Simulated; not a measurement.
# What TlSe (Pm-3m) distorts into, part 2 of 2

Which phase does TlSe (Pm-3m) fall into along its unstable mode, and how much energy does it gain?

DFT PBEsol, scalar-relativistic, plane waves, PAW; PAW set soft_1.

So far, highest frequency on the path or at a solved wavevector (cm⁻¹): step 2 (response at finite wavevector) 114. Also lowest frequency on the path (cm⁻¹): step 2 -94.8.

## Step 6: Relaxation from the frozen mode

Starting from the lowest point found, all atoms and the cell are let go, so that strain and other modes of the same symmetry can join in.

Input file input.yaml:

```yaml
crystal:
  lattice:
    - [-3.6518677249, 0.0, 0.0]
    - [0.0, -3.6518677249, -3.6518677249]
    - [0.0, -3.6518677249, 3.6518677249]
  atoms:
    - { symbol: Tl, position: [0.5, 1.0, 0.5] }
    - { symbol: Tl, position: [0.5, 0.5, 0.0] }
    - { symbol: Se, position: [0.8767753835, 0.0, 0.0] }
    - { symbol: Se, position: [1.1232246165, 0.5, 0.5] }
kpoints:
  mp_grid: { grid: [12, 8, 8] }
hamiltonian:
  xc: pbesol
  pseudopotentials: { kind: paw, paw: { folder: soft_1 }, xc_functional: pbe }
scf:
  occupations: { method: methfessel_paxton, width: 0.2 }
output:
  forces: true
  stress: true
  eigenvalues: true
relax:
  adjacent_minimum: "off"
  f_tol: 0.002
  max_steps: 120
  cell: { stress_tol: 0.03 }
```

Command:

```sh
$ dft run input.yaml --threads 4 --pin off --max-ram 10240MiB --backend cpu --events-out ev --progress --plain --runs-dir out
```

Numbers of over 12 decimals in the logs are rounded to 6 here.

What it wrote:

```text
[...]
Crystal: 4 atoms, lattice volume = 97.404 Å³
Basis set: ecut = 420 eV, 1901 PW (Γ), exchange–correlation on 50×72×72 points (8 copies of the dense FFT grid, shifted against one another)
Bands: 35, of which v1, the nominal top of the filled ones, is band 29 counted from 1 (28 counted from 0)
Symmetry: 16 space group operations
[...]
k-points: 105 of 768
[...]
SCF iter   1: F=—  HF=-33445.625710 eV  |F-HF|=—  |Δ(HF+E_count)|=         —  Δρ=4.39e-2  dr2=3.45e0  ethr=3.10e-3  ⟨swp⟩=6.3  Hψ=14586  notcnv=0
[...]
SCF iter   8: F=-33444.328820 eV  HF=-33444.328820 eV  |F-HF|=1.74e-9  |Δ(HF+E_count)|=   1.99e-7  S|Δr|=    0.00e0  Δρ=4.31e-6  dr2=1.53e-8  ethr=1.72e-10  ⟨swp⟩=9.5  Hψ=17042  notcnv=0
SCF 1 converged in 8 iterations: F = -33444.328820 eV  dr2 = 1.53e-8
[...]
relax step   1: F+E_penalty+E_count = -33444.32882015 eV  Δ(F+E_penalty+E_count) = +0.000e0 eV  max|allowed force component| = 6.514e-3 eV/Å  Δτ_max = 0.0000 Å  P = +1.964 GPa  Ω = 97.404 Å³  (8 SCF iters, dr2 threshold 1.00e-7 eV, accepted)
Crystal: 4 atoms, lattice volume = 101.895 Å³
Basis set: ecut = 420 eV, 1989 PW (Γ), exchange–correlation on 50×72×72 points (8 copies of the dense FFT grid, shifted against one another)
[...]
iter 1 solved again at ethr=4.94e-6 eV; its pass at ethr=3.10e-3 eV (dr2=2.87e-3 eV) is discarded
[...]
SCF iter   6: F=-33444.404968 eV  HF=-33444.404968 eV  |F-HF|=1.19e-8  |Δ(HF+E_count)|=   6.40e-8  S|Δr|=    0.00e0  Δρ=8.65e-6  dr2=7.90e-8  ethr=6.90e-10  ⟨swp⟩=6.9  Hψ=17002  notcnv=0
SCF 2 converged in 6 iterations: F = -33444.404968 eV  dr2 = 7.90e-8
relax step   2: F+E_penalty+E_count = -33444.40496803 eV  Δ(F+E_penalty+E_count) = -7.615e-2 eV  max|allowed force component| = 1.107e-1 eV/Å  Δτ_max = 0.0085 Å  P = -0.054 GPa  Ω = 101.895 Å³  energy of the carried Pulay correction = -3.874e-4 eV  (6 SCF iters, dr2 threshold 4.00e-7 eV, accepted)
Crystal: 4 atoms, lattice volume = 102.706 Å³
Basis set: ecut = 420 eV, 2013 PW (Γ), exchange–correlation on 50×72×72 points (8 copies of the dense FFT grid, shifted against one another)
[...]
SCF iter   6: F=-33444.421239 eV  HF=-33444.421239 eV  |F-HF|=2.98e-7  |Δ(HF+E_count)|=   2.05e-7  S|Δr|=    0.00e0  Δρ=1.04e-5  dr2=1.36e-7  ethr=6.90e-10  ⟨swp⟩=7.2  Hψ=19722  notcnv=0
SCF 3 converged in 6 iterations: F = -33444.421239 eV  dr2 = 1.36e-7
relax step   3: F+E_penalty+E_count = -33444.42123900 eV  Δ(F+E_penalty+E_count) = -1.627e-2 eV  max|allowed force component| = 6.550e-2 eV/Å  Δτ_max = 0.0334 Å  P = +0.137 GPa  Ω = 102.706 Å³  energy of the carried Pulay correction = -4.555e-4 eV  (6 SCF iters, dr2 threshold 4.00e-7 eV, accepted)
[...]
relax step   4: F+E_penalty+E_count = -33444.42580928 eV  Δ(F+E_penalty+E_count) = -4.570e-3 eV  max|allowed force component| = 3.925e-3 eV/Å  Δτ_max = 0.0460 Å  P = +0.029 GPa  Ω = 104.270 Å³  energy of the carried Pulay correction = -5.852e-4 eV  (7 SCF iters, dr2 threshold 2.68e-7 eV, accepted)
[...]
relax step   5: F+E_penalty+E_count = -33444.42582402 eV  Δ(F+E_penalty+E_count) = -1.473e-5 eV  max|allowed force component| = 6.851e-4 eV/Å  Δτ_max = 0.0042 Å  P = -0.003 GPa  Ω = 104.445 Å³  energy of the carried Pulay correction = -5.996e-4 eV  (7 SCF iters, dr2 threshold 3.62e-9 eV, accepted)
Basis set: ecut = 420 eV, 2053 PW (Γ), exchange–correlation on 54×72×72 points (8 copies of the dense FFT grid, shifted against one another)
[...]
SCF iter   8: F=-33444.426563 eV  HF=-33444.426563 eV  |F-HF|=0.00e0  |Δ(HF+E_count)|=    0.00e0  S|Δr|=    0.00e0  Δρ=5.37e-8  dr2=3.86e-12  ethr=1.00e-12  ⟨swp⟩=5.4  Hψ=15401  notcnv=0
SCF 6 converged in 8 iterations: F = -33444.426563 eV  dr2 = 3.86e-12
relax step   6: F+E_penalty+E_count = -33444.42656345 eV  Δ(F+E_penalty+E_count) = -7.394e-4 eV  max|allowed force component| = 4.670e-4 eV/Å  Δτ_max = 0.0000 Å  P = -0.001 GPa  Ω = 104.445 Å³  stress off target by 4.47e-3 GPa  SCF on the basis re-selected at this cell (its energy is not comparable with the rows above)  (8 SCF iters)
basis re-selected at this cell: Δ(F+E_penalty+E_count) = -7.394e-4 eV, ΔP = +0.002 GPa vs the last step (what re-selecting the basis moved, of the pressure what is left beyond the Pulay correction that the steps carried, after the strain that the cell walked since its last selection, with what the two solves' SCF thresholds leave and, on support functions, any second-order correction that the steps lacked; it is no measure of the basis error at this ecutwfc). The dense FFT grid was sized anew with the basis: this SCF ran on 27×36×36 points, the steps before it on 25×36×36, so part of this shift can come from that change (see relax.cell in the input reference). [rest of the remark cut]
SCF converged after 8 iterations
[...]
Free energy (F): -33444.426563 eV
[...]
Internal energy: -33444.422575 eV  (E = F + TS)
E sigma→0 (E₀):  -33444.425566 eV
Entropy (-TS):   -0.003989 eV (-0.997 meV/atom)
Fermi energy:    9.107781 eV
[...]
--- Forces (eV/Å), atoms counted from 1 ---
  atom   1  Tl    -0.00000000    -0.00000000    -0.00000000
  atom   2  Tl     0.00000000     0.00000000     0.00000000
  atom   3  Se    -0.00046698    -0.00000000     0.00000000
  atom   4  Se     0.00046698     0.00000000    -0.00000000
  max |Σ_I F_I| component: 1.30e-18 eV/Å
--- Stress (GPa, compression-positive) ---
        0.004471       0.000000       0.000000
        0.000000      -0.003100      -0.000000
        0.000000      -0.000000      -0.003100
  P = ⅓ Tr σ = -0.0006 GPa (-0.006 kbar)
--- Band table (eV; the first three rows and the last of 105) ---
  k-point 0: bands = [... 25 lower, 4.8626, 7.5631, 7.5631, 7.9655, 8.3226, 12.8384, 14.4941, 14.4941, ... 2 higher]
  k-point 1: bands = [... 25 lower, 5.8983, 7.4346, 7.5601, 7.9791, 8.6205, 12.7455, 14.4814, 14.5482, ... 2 higher]
  k-point 2: bands = [... 25 lower, 7.0871, 7.1652, 7.5979, 8.0464, 9.2848, 12.5644, 13.8311, 14.3771, ... 2 higher]
  k-point 104: bands = [... 25 lower, 5.0991, 5.1408, 5.1408, 9.9550, 9.9550, 14.2187, 14.2187, 14.3094, ... 2 higher]
--- Relaxed structure (5 steps of the walk, 5 accepted, 1 SCFs on fresh bases) ---
  F+E_penalty+E_count = -33444.42656345 eV   max|allowed force component| = 4.670e-4 eV/Å   (the final SCF, on the basis selected at the relaxed cell)
  cell:  # Å, volume = 104.4445 Å³
    - [-3.957448, 0, 0]
    - [0, -3.632622, -3.632622]
    - [0, -3.632622, 3.632622]
  atoms:
    - { symbol: Tl, position: [0.5, 1.0, 0.5] }
    - { symbol: Tl, position: [0.5, 0.5, 0.0] }
    - { symbol: Se, position: [0.851523, 0, 0] }
    - { symbol: Se, position: [1.148477, 0.5, 0.5] }
```

Elapsed: 41 s, on 4 threads of Arm Neoverse V1, shared host; peak memory 0.62 GiB.

Relaxation path:

```csv
step,energy less that of the first step (eV),largest force component (eV/Å),pressure (GPa),volume (Å³)
1,0.0000,0.0065,1.96,97.40
2,-0.0761,0.1107,-0.05,101.90
3,-0.0924,0.0655,0.14,102.71
4,-0.0970,0.0039,0.03,104.27
5,-0.0970,0.0007,0.00,104.44
6*,-0.0977,0.0005,0.00,104.44
```

Relaxation steps marked * repeat the geometry before them on a plane-wave basis chosen anew for their cell, so energy and pressure can jump there.

The run keeps the 16 symmetry operations that it works with, so distortions that break them were not tested.

```csv
cell as run,before,after,change
a (Å),3.652,3.957,+8.4 %
b (Å),5.165,5.137,-0.5 %
c (Å),5.165,5.137,-0.5 %
volume (Å³/atom),24.35,26.11,+7.2 %
```

The atoms that moved most (Å, as changes of fractional coordinates times the final cell):

```csv
atom,dx,dy,dz,length
Se3,0.100,0.000,0.000,0.100
Se4,-0.100,0.000,0.000,0.100
```

Final coordinates:

```xyz
4
Lattice="-3.9574 0.0000 0.0000 0.0000 -3.6326 -3.6326 0.0000 -3.6326 3.6326" Properties=species:S:1:pos:R:3 pbc="T T T"
Tl   -1.9787   -5.4489   -1.8163
Tl   -1.9787   -1.8163   -1.8163
Se   -3.3699    0.0000    0.0000
Se   -4.5450   -3.6326    0.0000
```

Numbers from this step:

```
pressure        : -5.76e-4 GPa
volume per atom : 26.11 Å³
```

The distorted start has space group P4/nmm; the relaxation ends in P4/nmm.

## Step 7: The new phase in its own primitive cell

The relaxed structure is symmetrised, reduced to its primitive cell and relaxed tightly, as its phonons need.

input.yaml, the sections that differ from step 6:

```yaml
crystal:
  lattice:
    - [5.1373038006, 0.0, 0.0]
    - [0.0, 5.1373038006, 0.0]
    - [0.0, 0.0, 3.9574480609]
  atoms:
    - { symbol: Tl, position: [0.0, 0.0, 0.5] }
    - { symbol: Tl, position: [0.5, 0.5, 0.5] }
    - { symbol: Se, position: [0.0, 0.5, 0.8515225809] }
    - { symbol: Se, position: [0.5, 0.0, 0.1484774191] }
kpoints:
  mp_grid: { grid: [8, 8, 10] }
relax:
  adjacent_minimum: "off"
  f_tol: 0.001
  max_steps: 60
  cell: { stress_tol: 0.01 }
# hamiltonian, scf, output: as in step 6
```

What it wrote:

```text
[...]
Crystal: 4 atoms, lattice volume = 104.445 Å³
Basis set: ecut = 420 eV, 2053 PW (Γ), exchange–correlation on 72×72×54 points (8 copies of the dense FFT grid, shifted against one another)
Bands: 35, of which v1, the nominal top of the filled ones, is band 29 counted from 1 (28 counted from 0)
Symmetry: 16 space group operations
[...]
k-points: 90 of 640
[...]
--- Relaxed structure (4 steps of the walk, 4 accepted, 1 SCFs on fresh bases) ---
[...]
cell:  # Å, volume = 104.2100 Å³
    - [5.138677, 0.0, 0.0]
    - [0.0, 5.138677, 0.0]
    - [0.0, 0.0, 3.946451]
  atoms:
    - { symbol: Tl, position: [0, 0, 0.5] }
    - { symbol: Tl, position: [0.5, 0.5, 0.5] }
    - { symbol: Se, position: [0, 0.5, 0.853641] }
    - { symbol: Se, position: [0.5, 0, 0.146359] }
[key lines of the parts left out:]
SCF converged after 6 iterations
Free energy (F): -33444.424013 eV
Fermi energy:    9.143205 eV
P = ⅓ Tr σ = -0.0037 GPa (-0.037 kbar)
```

The job ended after 29 s (4 threads; peak memory 0.59 GiB).

Step by step:

```csv
step,energy less that of the first step (eV),largest force component (eV/Å),pressure (GPa),volume (Å³)
1,0.0000,0.0094,0.01,104.44
2,-0.0001,0.0037,-0.02,104.37
3,-0.0002,0.0009,0.02,104.15
4,-0.0001,0.0006,0.00,104.21
5*,-0.0001,0.0006,0.00,104.21
```

Relaxation steps marked * repeat the geometry before them on a plane-wave basis chosen anew for their cell, so energy and pressure can jump there.

The run keeps the 16 symmetry operations that it works with, so distortions that break them were not tested.

```csv
"conventional cell, symmetrised",before,after,change
a (Å),5.137,5.139,+0.0 %
b (Å),5.137,5.139,+0.0 %
c (Å),3.957,3.946,-0.3 %
volume (Å³/atom),26.11,26.05,-0.2 %
```

Final coordinates:

```cif
data_structure
_symmetry_space_group_name_H-M 'P 1'
_symmetry_Int_Tables_number 1
_cell_length_a 5.1387
_cell_length_b 5.1387
_cell_length_c 3.9465
_cell_angle_alpha 90.000
_cell_angle_beta 90.000
_cell_angle_gamma 90.000
_cell_volume 104.21
loop_
_atom_site_label
_atom_site_type_symbol
_atom_site_fract_x
_atom_site_fract_y
_atom_site_fract_z
_atom_site_occupancy
Tl1 Tl 0.00000 0.00000 0.50000 1
Tl2 Tl 0.50000 0.50000 0.50000 1
Se3 Se 0.00000 0.50000 0.85364 1
Se4 Se 0.50000 0.00000 0.14636 1
```

Numbers from this step:

```yaml
pressure: -0.003689 GPa
volume_per_atom: 26.05 Å³
```

The largest force component left is 0.60 meV/Å and the pressure is -0.004 GPa, within the tolerances set. The cell now holds 26.05 Å³/atom.

## Step 8: Modes of the new phase, k-mesh 8×8×10

A relaxed structure may still be a saddle point, so its zone-centre modes are computed. No field response is asked, since the mesh shows no gap.

input.yaml, the sections that differ from step 7:

```yaml
crystal:
  lattice:
    - [5.1386767102, 0.0, 0.0]
    - [0.0, 5.1386767102, 0.0]
    - [0.0, 0.0, 3.9464505156]
  atoms:
    - { symbol: Tl, position: [0.0, 0.0, 0.5] }
    - { symbol: Tl, position: [0.5, 0.5, 0.5] }
    - { symbol: Se, position: [0.0, 0.5, 0.8536409407] }
    - { symbol: Se, position: [0.5, 0.0, 0.1463590593] }
output:
  eigenvalues: true
phonons:
  method: dfpt
# kpoints, hamiltonian, scf: as in step 7
# relax: removed
```

What it wrote:

```text
zone centre: on kpoints.mp_grid the ground state, and the responses unless they are solved on pairs of k-points, stand on 150 of the mesh's 640 k-points, reduced under 4 symmetry operations, with k and −k counted as one. Each operation leaves every solved displacement unchanged or reverses it
[...]
Crystal: 4 atoms, lattice volume = 104.210 Å³
Basis set: ecut = 420 eV, 2037 PW (Γ), exchange–correlation on 72×72×54 points (8 copies of the dense FFT grid, shifted against one another)
Bands: 35, of which v1, the nominal top of the filled ones, is band 29 counted from 1 (28 counted from 0)
Symmetry: 16 space group operations
k-points: 150 of 640 (irreducible under 4 space group operations, time reversal used)
[...]
SCF iter   1: F=—  HF=-33445.807716 eV  |F-HF|=—  |Δ(HF+E_count)|=         —  Δρ=4.33e-2  dr2=3.73e0  ethr=3.10e-3  ⟨swp⟩=6.2  Hψ=20757  notcnv=0
[...]
SCF iter  12: F=-33444.424013 eV  HF=-33444.424013 eV  |F-HF|=0.00e0  |Δ(HF+E_count)|=  2.18e-11  S|Δr|=    0.00e0  Δρ=8.32e-8  dr2=5.39e-12  ethr=1.00e-12  ⟨swp⟩=11.4  Hψ=28329  notcnv=0
SCF 1 converged in 12 iterations: F = -33444.424013 eV  dr2 = 5.39e-12
[...]
DFPT response loops at Γ: preconditioner auto → Kerker (q_TF=auto, 2.474 Å⁻¹) (partly filled bands, converged f_vac=0.000); β = 1.00, the filter's whole step (`scf.mixing.beta` (0.50) is not read by the response loops under this deck's `scf.mixing.preconditioner`; to damp them name `kerker` or `kerker_dos`, under which they read `scf.mixing.beta`, and type it under 1.00, their step now; both keys bind the ground state too); Broyden in place of MSR1
SCF converged after 12 iterations
[...]
Free energy (F): -33444.424013 eV
[...]
Internal energy: -33444.415308 eV  (E = F + TS)
E sigma→0 (E₀):  -33444.421837 eV
Entropy (-TS):   -0.008705 eV (-2.176 meV/atom)
Fermi energy:    9.143205 eV
[...]
--- Band table (eV; the first three rows and the last of 150) ---
  k-point 0: bands = [... 25 lower, 4.8856, 7.5950, 7.5950, 7.9883, 8.3664, 12.9317, 14.5353, 14.5353, ... 2 higher]
  k-point 1: bands = [... 25 lower, 4.9864, 7.6171, 7.6171, 8.1226, 8.1496, 13.1441, 14.0813, 14.0813, ... 2 higher]
  k-point 2: bands = [... 25 lower, 5.2780, 7.6313, 7.6499, 7.6499, 8.5107, 13.0263, 13.2229, 13.2229, ... 2 higher]
  k-point 149: bands = [... 25 lower, 5.1153, 5.1564, 5.1564, 9.9622, 9.9622, 14.2651, 14.2651, 14.3479, ... 2 higher]
--- Phonons (Γ-DFPT): 4 representative perturbations + reference, on 150 of 640 k-points (Σ response iterations 12) ---
  k mesh reduced under 4 symmetry operations, with k and −k counted as one. Each operation leaves every solved displacement unchanged or reverses it
  ASR residual: 6.469e-5 → 0.000e0 eV/Å²; symmetrization residual: 6.834e-6 eV/Å²
  ASR residual per site (eV/Å²): 6.47e-5 6.47e-5 5.95e-5 5.95e-5
  Γ frequencies (cm⁻¹): 0.00 0.00 0.00 35.88 44.94 44.94 84.71 85.31 97.36 97.36 116.01 116.01
  non-analytic LO–TO correction: not included (Born effective charges unavailable; polar crystals: no LO–TO splitting at Γ)
```

It took 86 s on 4 threads; peak memory 1.8 GiB; 5.4 min of CPU time.

This step gave:

```yaml
sum_rule_residual_before_enforcement: 6.47e-5 eV/Å²
point_group: 4/mmm
highest_optical_mode_at_the_zone_centre_no_lo_to_term: 116.0 cm⁻¹
lowest_optical_zone_centre_mode: 35.88 cm⁻¹
```

Patterns of degenerate modes are one choice out of their space. The modes at Γ (shares of kinetic energy by element, %):

```csv
mode,frequency (cm⁻¹),symmetry,Tl %,Se %
1,0.0,acoustic,72,28
2,0.0,acoustic,72,28
3,0.0,acoustic,72,28
4,35.9,B1g,100,0
5,44.9,Eg,67,33
6,44.9,Eg,67,33
7,84.7,A2u,28,72
8,85.3,A1g,0,100
9,97.4,Eu,28,72
10,97.4,Eu,28,72
11,116.0,Eg,33,67
12,116.0,Eg,33,67
```

Displacements in mode 4 (35.9 cm⁻¹), the largest set to 1:
```
Tl1  0.00  0.00 -1.00
Tl2  0.00  0.00  1.00
Se3  0.00  0.00  0.00
Se4  0.00  0.00  0.00
```

Displacements in mode 12 (116.0 cm⁻¹), the largest set to 1:
```
Tl1  0.00  0.44  0.00
Tl2  0.00 -0.44  0.00
Se3  0.00 -1.00  0.00
Se4  0.00  1.00  0.00
```

Before it was imposed, the acoustic sum rule was missed by 6.5e-5 eV/Å². Small misses are needed for a sound result but don't prove that mesh and cutoff are converged. The lowest optical mode is real, 35.9 cm⁻¹.

## Step 9: Results

```json
{
 "unstable mode of the parent": "q = (0, -0.5, -0.5), 95i cm⁻¹",
 "depth at the lowest point sampled": "46.7 meV/atom",
 "largest atomic shift at that point": "0.45 Å",
 "space group reached (within 0.01 Å)": "P4/nmm",
 "energy gained over the parent (first relaxation, on the mesh of the frozen mode)": "71.4 meV/atom",
 "volume per atom, phase reached": "26.1 Å³",
 "lowest optical zone-centre mode, phase reached": "35.9 cm⁻¹",
 "highest optical mode at the zone centre (no LO-TO term), phase reached": "116 cm⁻¹"
}
```

What this shows: Along this mode the structure falls into P4/nmm, 71.4 meV/atom below the parent. At the parent's cell the well is 46.70 meV/atom deep on the steps tried, with its lowest point at a shift of 0.45 Å. Relaxing atoms and cell changes the gain by +24.69 meV/atom against the lowest step (energies at zero smearing). The new phase has no imaginary mode at the zone centre of its cell; other wavevectors were not checked. Of the 2 patterns followed to their end from this parent, this one reaches the lowest energy. Each path keeps the symmetry of its pattern, so a lower phase may lie along a pattern not tried. With no gap, or one that is small against the smearing, the frequencies hang on the k mesh and the smearing, most of all near Kohn anomalies. The phonon runs are without spin polarisation, although the cell has an odd electron count. Spin-orbit coupling is left out, which can matter for the heavy elements here. The PAW files were made for PBE and serve the other functionals too. A phonon run warned that its eigensolver left some bands unconverged in a pass.

[Logs are printed without paths, hosts, clocks, repeated set-up lines and the standing remarks that a program may print on its own settings, such as how far it seeks lower states.]

[Hosts, paths, dates, database ids (printed as entryN), source tags and the programs' standing remarks are cut or masked in the printed files.]
